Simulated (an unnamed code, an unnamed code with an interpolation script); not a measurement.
An input for the unnamed code (K2OsO2Cl4 (I4/mmm)):

```yaml
crystal:
  lattice:
    - [-3.4955, 3.4955, 4.376]
    - [3.4955, -3.4955, 4.376]
    - [3.4955, 3.4955, -4.376]
  atoms:
    - { symbol: K, position: [0.75, 0.25, 0.5] }
    - { symbol: K, position: [0.25, 0.75, 0.5] }
    - { symbol: Os, position: [0.0, 0.0, 0.0] }
    - { symbol: Cl, position: [0.2406, 0.2406, 0.4812] }
    - { symbol: Cl, position: [0.2406, 0.7594, 0.0] }
    - { symbol: Cl, position: [0.7594, 0.7594, 0.5188] }
    - { symbol: Cl, position: [0.7594, 0.2406, 0.0] }
    - { symbol: O, position: [0.1999, 0.1999, 0.0] }
    - { symbol: O, position: [0.8001, 0.8001, 0.0] }
kpoints:
  mp_grid: { grid: [4, 4, 4] }
hamiltonian:
  xc: lda
  pseudopotentials: { kind: paw, paw: { folder: soft_1 }, xc_functional: pbe }
scf:
  occupations: { method: fixed }
gw:
  n_empty_bands: 334
  ecut_chi: 78
  qp_bands: [v19, c3]
  screening: { model: contour_deformation }
```

```sh
dft run input.yaml --threads 8 --pin off --max-ram 18432MiB --backend cpu --events-out ev --progress --plain --runs-dir out
```

Question: How long will it take on 8 threads of AMD EPYC 9B14 (Zen 4), shared host, and how much memory?

It took 3.8 min; on shared hardware allow 1.9 min to 7.7 min. Peak host memory was 2.8 GiB. The sizes that set the cost: 4131 plane waves a state, 13 irreducible k points, 371 bands summed, 323 plane waves in the screening and 10 SCF cycles.

The screening grows as filled bands × empty bands × pairs of k points, times the square of the screening basis for the matrix.

[Paths, hosts, dates, memory and timing lines, banners, echoed tables and standing remarks are left out of the program output.]

[Logs are printed without paths, hosts, clocks, repeated set-up lines and the standing remarks that a program may print on its own settings, such as how far it seeks lower states.]

[Runs of the session that timed out or met a known fault of the program may be left out.]

[Hosts, paths, dates, database ids (printed as entryN), source tags and the programs' standing remarks are cut or masked in the printed files.]
